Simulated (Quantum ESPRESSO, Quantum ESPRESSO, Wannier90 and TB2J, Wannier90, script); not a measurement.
**GaNi3: a test of exchange couplings that could not be completed**

Aim: exchange couplings of GaNi3 from a Wannier model, and a test of them on the energies of other orders.

Calculated with Quantum ESPRESSO, Wannier90 and TB2J; PBE, plane waves, collinear spins.

**1. The starting structure**

The structure is cubic, space group Pm-3m (No. 221). The conventional cell has a = 3.537 Å, b = 3.537 Å, c = 3.537 Å, α = 90.00°, β = 90.00°, γ = 90.00°. Nearest to Ga lie 12 Ni at 2.50 Å. Ni has 8 Ni at 2.50 Å and 4 Ga at 2.50 Å nearest. Farther neighbours are not listed.

The cell is taken from the Materials Project. The cell comes from a database of computed structures and need not be a phase that has been made.

**2. The magnetic state**

Isotropic couplings come from the two spin channels of a collinear state, so this run has no spin–orbit coupling. It also sets the energy scale for the windows.

Starting order: parallel moments.

The input, scf.in:

```
&control
  calculation = 'scf', prefix = 'w', outdir = './tmp', pseudo_dir = './pseudo'
/
&system
  ibrav = 0, nat = 4, ntyp = 2
  ecutwfc = 83
  occupations = 'smearing', smearing = 'fd', degauss = 0.003675
  nbnd = 51
  nspin = 2
  starting_magnetization(2) = 0.083
/
&electrons
  conv_thr = 1e-09, mixing_beta = 0.4, mixing_mode = 'plain', electron_maxstep = 100
/
CELL_PARAMETERS angstrom
 3.53653842 0.00000000 0.00000000
 0.00000000 3.53653842 0.00000000
 0.00000000 0.00000000 3.53653842
ATOMIC_SPECIES
 Ga 1.0 Ga.upf
 Ni 1.0 Ni.upf
ATOMIC_POSITIONS crystal
 Ga 0.00000000 0.00000000 0.00000000
 Ni 0.50000000 0.00000000 0.50000000
 Ni 0.00000000 0.50000000 0.50000000
 Ni 0.50000000 0.50000000 0.00000000
K_POINTS automatic
 6 6 6 0 0 0
```

Command:

```sh
$ OMP_NUM_THREADS=1 mpirun -n 4 pw.x -nk 4 -in scf.in > scf.out
```

The program printed:

```text
[excerpt: banner, timings and solver notes left out]
Program PWSCF v.7.5 starts
     bravais-lattice index     =            0
     lattice parameter (alat)  =       6.6831  a.u.
     unit-cell volume          =     298.4913 (a.u.)^3
     number of atoms/cell      =            4
     number of atomic types    =            2
     number of electrons       =        67.00
     number of Kohn-Sham states=           51
     kinetic-energy cutoff     =      83.0000  Ry
     charge density cutoff     =     332.0000  Ry
     scf convergence threshold =      1.0E-09
     mixing beta               =       0.4000
     number of iterations used =            8  plain     mixing
     Exchange-correlation= PBE
                           (   1   4   3   4   0   0   0)
     celldm(1)=   6.683089  celldm(2)=   0.000000  celldm(3)=   0.000000
     celldm(4)=   0.000000  celldm(5)=   0.000000  celldm(6)=   0.000000
     crystal axes: (cart. coord. in units of alat)
               a(1) = (   1.000000   0.000000   0.000000 )
               a(2) = (   0.000000   1.000000   0.000000 )
               a(3) = (   0.000000   0.000000   1.000000 )
     reciprocal axes: (cart. coord. in units 2 pi/alat)
               b(1) = (  1.000000  0.000000  0.000000 )
               b(2) = (  0.000000  1.000000  0.000000 )
               b(3) = (  0.000000  0.000000  1.000000 )
     PseudoPot. # 1 for Ga read from file:
     ./pseudo/Ga.upf
     Pseudo is Norm-conserving + core correction, Zval = 13.0
     Generated using ONCVPSP code by D. R. Hamann
     PseudoPot. # 2 for Ni read from file:
     ./pseudo/Ni.upf
     Pseudo is Norm-conserving + core correction, Zval = 18.0
     Generated using ONCVPSP code by D. R. Hamann
     atomic species   valence    mass     pseudopotential
     Ga               13.00     1.00000     Ga( 1.00)
     Ni               18.00     1.00000     Ni( 1.00)
     Starting magnetic structure
     atomic species   magnetization
     Ga              0.000
     Ni              0.083
     48 Sym. Ops., with inversion, found
   Cartesian axes
     site n.     atom                  positions (alat units)
         1        Ga     tau(   1) = (   0.0000000   0.0000000   0.0000000  )
         2        Ni     tau(   2) = (   0.5000000   0.0000000   0.5000000  )
         3        Ni     tau(   3) = (   0.0000000   0.5000000   0.5000000  )
[... cut ...]
    16.6920  16.6962  16.7263  17.0204  17.6366  17.6803  17.9299  18.0313
    18.2231  18.6554  19.4299  19.6378  21.7110  23.4465  24.8765  25.9631
    34.2042  34.3637  35.6683  37.6268  38.2562  38.2750  38.3536  39.8158
    39.8693  40.2219  41.9136
          k = 0.3333-0.5000-0.5000 (  3800 PWs)   bands (ev):
   -84.2901 -84.2901 -84.2901 -44.7469 -44.7384 -44.7384 -44.7108 -44.6324
   -44.6324 -44.6244 -44.5508 -44.5403   4.0070   4.0224   4.0224   4.1257
     4.1490  11.7926  14.4256  14.4256  15.0170  15.8773  16.0887  16.0887
    16.7706  16.7706  16.8513  17.0700  17.7381  17.7381  17.7822  17.9746
    18.1552  18.5748  18.9951  18.9951  21.6297  23.9288  23.9288  24.3716
    34.8427  37.3304  37.3304  38.1267  38.3920  38.3920  39.8374  39.8396
    41.1201  41.1201  41.3995
          k =-0.5000-0.5000-0.5000 (  3840 PWs)   bands (ev):
   -84.2902 -84.2902 -84.2902 -44.7471 -44.7471 -44.7471 -44.7218 -44.6247
   -44.6247 -44.6247 -44.5407 -44.5407   4.0067   4.0067   4.0067   4.1465
     4.1465  11.8379  14.9392  14.9392  14.9392  16.1367  16.1367  16.1367
    16.7405  16.7405  16.7405  17.5327  17.5327  17.5327  17.7761  17.7761
    18.2148  18.7025  18.7025  18.7025  20.9108  23.3219  23.3219  23.3219
    38.2828  38.2828  38.2828  39.9224  39.9225  39.9225  40.0377  41.4881
    41.4882  42.1412  42.1415
     the Fermi energy is    18.5783 ev
!    total energy              =   -1159.75881002 Ry
     estimated scf accuracy    <          5.4E-10 Ry
     smearing contrib. (-TS)   =      -0.00198642 Ry
     internal energy E=F+TS    =   -1159.75682360 Ry
     The total energy is F=E-TS. E is the sum of the following terms:
     one-electron contribution =    -531.67259952 Ry
     hartree contribution      =     318.88446790 Ry
     xc contribution           =    -170.73505536 Ry
     ewald contribution        =    -776.23363662 Ry
     total magnetization       =     0.74 Bohr mag/cell
     absolute magnetization    =     0.92 Bohr mag/cell
     convergence has been achieved in  12 iterations
     XML data file, charge density, pseudopotentials, collected wavefunctions
     Called by init_run:
     Called by electrons:
     Called by c_bands:
     Called by *egterg:
     Called by h_psi:
                                        0.00s GPU  (     414 calls)
     General routines
     Parallel routines
=------------------------------------------------------------------------------=
   JOB DONE.
=------------------------------------------------------------------------------=
=------------------------------------------------------------------------------=
   JOB DONE.
=------------------------------------------------------------------------------=
```

Run time: 36 s. Hardware: 4 MPI ranks of Arm Neoverse V1, shared host; 2.4 min of CPU time.

This step gave:

```yaml
fermi_energy: 18.58 eV
magnetization: 0.74 μB
absolute_magnetization: 0.92 μB
```

Spin moment in the sphere by atom:

| atom | spin moment in the sphere (μB) |
| --- | --- |
| Ga1 | -0.015 |
| Ni2 | 0.272 |
| Ni3 | 0.272 |
| Ni4 | 0.272 |

The largest moment ends at 0.27 μB, far under the largest typed one.

**3. States on the Wannier mesh**

This interface needs every point of a uniform mesh, without symmetry, and many empty states for the outer window.

The input, nscf.in:

```
&control
  calculation = 'nscf', prefix = 'w', outdir = './tmp', pseudo_dir = './pseudo', verbosity = 'low'
/
&system
  ibrav = 0, nat = 4, ntyp = 2
  ecutwfc = 83
  occupations = 'smearing', smearing = 'fd', degauss = 0.003675
  nbnd = 81
  nspin = 2
  starting_magnetization(2) = 0.083
  nosym = .true., noinv = .true.
/
&electrons
  conv_thr = 1e-09, mixing_beta = 0.4, mixing_mode = 'plain', electron_maxstep = 100, diago_full_acc = .true.
/
CELL_PARAMETERS angstrom
 3.53653842 0.00000000 0.00000000
 0.00000000 3.53653842 0.00000000
 0.00000000 0.00000000 3.53653842
ATOMIC_SPECIES
 Ga 1.0 Ga.upf
 Ni 1.0 Ni.upf
ATOMIC_POSITIONS crystal
 Ga 0.00000000 0.00000000 0.00000000
 Ni 0.50000000 0.00000000 0.50000000
 Ni 0.00000000 0.50000000 0.50000000
 Ni 0.50000000 0.50000000 0.00000000
K_POINTS crystal
64
 0.0000000000 0.0000000000 0.0000000000 0.01562500
 0.0000000000 0.0000000000 0.2500000000 0.01562500
 0.0000000000 0.0000000000 0.5000000000 0.01562500
 ... (the rest of the uniform mesh)
```

Command:

```sh
$ OMP_NUM_THREADS=1 mpirun -n 4 pw.x -nk 4 -in nscf.in > nscf.out
```

The program printed:

```text
[excerpt: banner, timings and solver notes left out]
[banner, memory and clock lines left out]
     bravais-lattice index     =            0
     lattice parameter (alat)  =       6.6831  a.u.
     unit-cell volume          =     298.4913 (a.u.)^3
     number of atoms/cell      =            4
     number of atomic types    =            2
     number of electrons       =        67.00
     number of Kohn-Sham states=           81
     kinetic-energy cutoff     =      83.0000  Ry
     charge density cutoff     =     332.0000  Ry
[...]
new r_m :   0.2917 (alat units)  1.9493 (a.u.) for type    2
     The potential is recalculated from file :
     ./tmp/w.save/charge-density
     Starting wfcs are   39 randomized atomic wfcs +   42 random wfcs
     Band Structure Calculation
     End of band structure calculation
     Number of k-points >= 100: set verbosity='high' to print the bands.
     the Fermi energy is    18.5848 ev
     (compare with:    18.5783 eV, computed in scf)
     XML data file, pseudopotentials, collected wavefunctions
                                        0.00s GPU  (    1214 calls)
                                        0.00s GPU  (    1214 calls)
```

Wall time 2 min (4 MPI ranks); 8 min of CPU time.

**4. The interface to Wannier90, spin up**

Overlaps and projections are written for Wannier90; the same call with spin_component = 'down' serves the other channel.

The input, pw2wan.in:

```
&inputpp
  outdir = './tmp', prefix = 'w', seedname = 'w_up'
  write_mmn = .true., write_amn = .true., spin_component = 'up'
/
```

Command:

```sh
$ OMP_NUM_THREADS=1 mpirun -n 4 pw2wannier90.x -in pw2wan.in > pw2wannier90_up.out
```

The program printed:

```text
[excerpt: banner, timings and solver notes left out]
[banner, memory and clock lines left out]
     Reading nscf_save data
     ./tmp/w.save/
     IMPORTANT: XC functional enforced from input :
     Exchange-correlation= PBE
                           (   1   4   3   4   0   0   0)
     Any further DFT definition will be discarded
     Please, verify this is what you really want
     Reading collected, re-writing distributed wavefunctions
      Spin CASE ( up )
  Wannier mode is: standalone
  -----------------
  *** Reading nnkp
  -----------------
[...]
[... cut ...]
    0.500000    0.500000    0.000000  2  4  1    1.000000
    0.500000    0.500000    0.000000  2  5  1    1.000000
  Reading data about k-point neighbours
  All neighbours are found
  Opening pp-files
  *** Compute  A projections
  Number of local k points =      128
  AMN calculated
  ---------------
  *** Compute  M
  ---------------
  Number of local k points =      128
  MMN calculated
  *** Orbital terms are not computed
  *** SHC terms are not computed
  ----------------
  *** Write bands
  ----------------
  *** Plot info is not printed
  *** Parity info is not printed
  ------------
  *** Stop pp
  ------------
     Internal routines:
     Internal routines:
```

Run time: 26 s. Hardware: 4 MPI ranks; 1.7 min of CPU time.

**5. Wannier90, spin up**

The subspace is chosen for smoothness across the zone with the frozen states kept; with no localisation steps the functions are the projections of the trial orbitals on that subspace.

The input, w_up.win:

```
num_wann = 31
num_bands = 64
exclude_bands = 1-17
dis_win_max = 66.32
dis_froz_max = 21.58
dis_num_iter = 200
dis_conv_tol = 1e-7
dis_mix_ratio = 0.8
num_iter = 0
conv_tol = 1e-6
conv_window = 4
num_print_cycles = 50
guiding_centres = true
write_hr = true
write_xyz = true
begin projections
f=0.000000,0.000000,0.000000:s;p
f=0.500000,0.000000,0.500000:s;p;d
f=0.000000,0.500000,0.500000:s;p;d
f=0.500000,0.500000,0.000000:s;p;d
end projections
begin unit_cell_cart
ang
 3.53653842 0.00000000 0.00000000
 0.00000000 3.53653842 0.00000000
 0.00000000 0.00000000 3.53653842
end unit_cell_cart
begin atoms_frac
Ga 0.00000000 0.00000000 0.00000000
Ni 0.50000000 0.00000000 0.50000000
Ni 0.00000000 0.50000000 0.50000000
Ni 0.50000000 0.50000000 0.00000000
end atoms_frac
mp_grid = 4 4 4
begin kpoints
 0.0000000000 0.0000000000 0.0000000000
 0.0000000000 0.0000000000 0.2500000000
 0.0000000000 0.0000000000 0.5000000000
 ... (the rest of the uniform mesh)
end kpoints
```

Command:

```sh
$ OMP_NUM_THREADS=1 mpirun -n 4 wannier90.x w_up > wannier90_up.out
```

The program printed:

```text
[excerpt: banners, tables of k-points and intermediate centres left out]
                                    SYSTEM
                                    ------
                              Lattice Vectors (Ang)
                    a_1     3.536538   0.000000   0.000000
                    a_2     0.000000   3.536538   0.000000
                    a_3     0.000000   0.000000   3.536538
                   Unit Cell Volume:      44.23185  (Ang^3)
                        Reciprocal-Space Vectors (Ang^-1)
                    b_1     1.776648   0.000000   0.000000
[...]
 All done: wannier90 exiting
```

Numbers from this step:

```
gauge-invariant spread : 17.36 Å²
diagonal spread        : 0 Å²
off-diagonal spread    : 14.41 Å²
total spread           : 31.77 Å²
```

Interpolated by postw90 (geninterp) along a path through the zone, the model misses the run's bands near the Fermi energy by 14 meV r.m.s. (118 meV at most).

**6. Wannier90, spin down**

w_dn.win is the same file as w_up.win; the overlaps are those of the other spin channel.

Command:

```sh
$ OMP_NUM_THREADS=1 mpirun -n 4 wannier90.x w_dn > wannier90_dn.out
```

The program printed:

```text
[excerpt: banners, tables of k-points and intermediate centres left out]
                                    SYSTEM
                                    ------
                              Lattice Vectors (Ang)
                    a_1     3.536538   0.000000   0.000000
                    a_2     0.000000   3.536538   0.000000
                    a_3     0.000000   0.000000   3.536538
                   Unit Cell Volume:      44.23185  (Ang^3)
                        Reciprocal-Space Vectors (Ang^-1)
                    b_1     1.776648   0.000000   0.000000
[...]
 All done: wannier90 exiting
```

This step gave:

* gauge-invariant spread: 17.43 Å²
* diagonal spread: 0 Å²
* off-diagonal spread: 14.47 Å²
* total spread: 31.90 Å²

Interpolated by postw90 (geninterp) along a path through the zone, the model misses the run's bands near the Fermi energy by 10 meV r.m.s. (82 meV at most).

(Part 1 of 2 ends here.)

[Logs and program files are shortened in this print: banners, set-up blocks, solver, clock and traceback lines can be left out without a mark of their own.]

[Logs are printed without paths, hosts, clocks, repeated set-up lines and the standing remarks that a program may print on its own settings, such as how far it seeks lower states.]

[Hosts, paths, dates, database ids (printed as entryN), source tags and the programs' standing remarks are cut or masked in the printed files.]

[Where a cell is said to come from a database of computed structures, the database is the Materials Project.]

[Lattice constants of own cells that a recipe calls measured were typed without a cited source.]
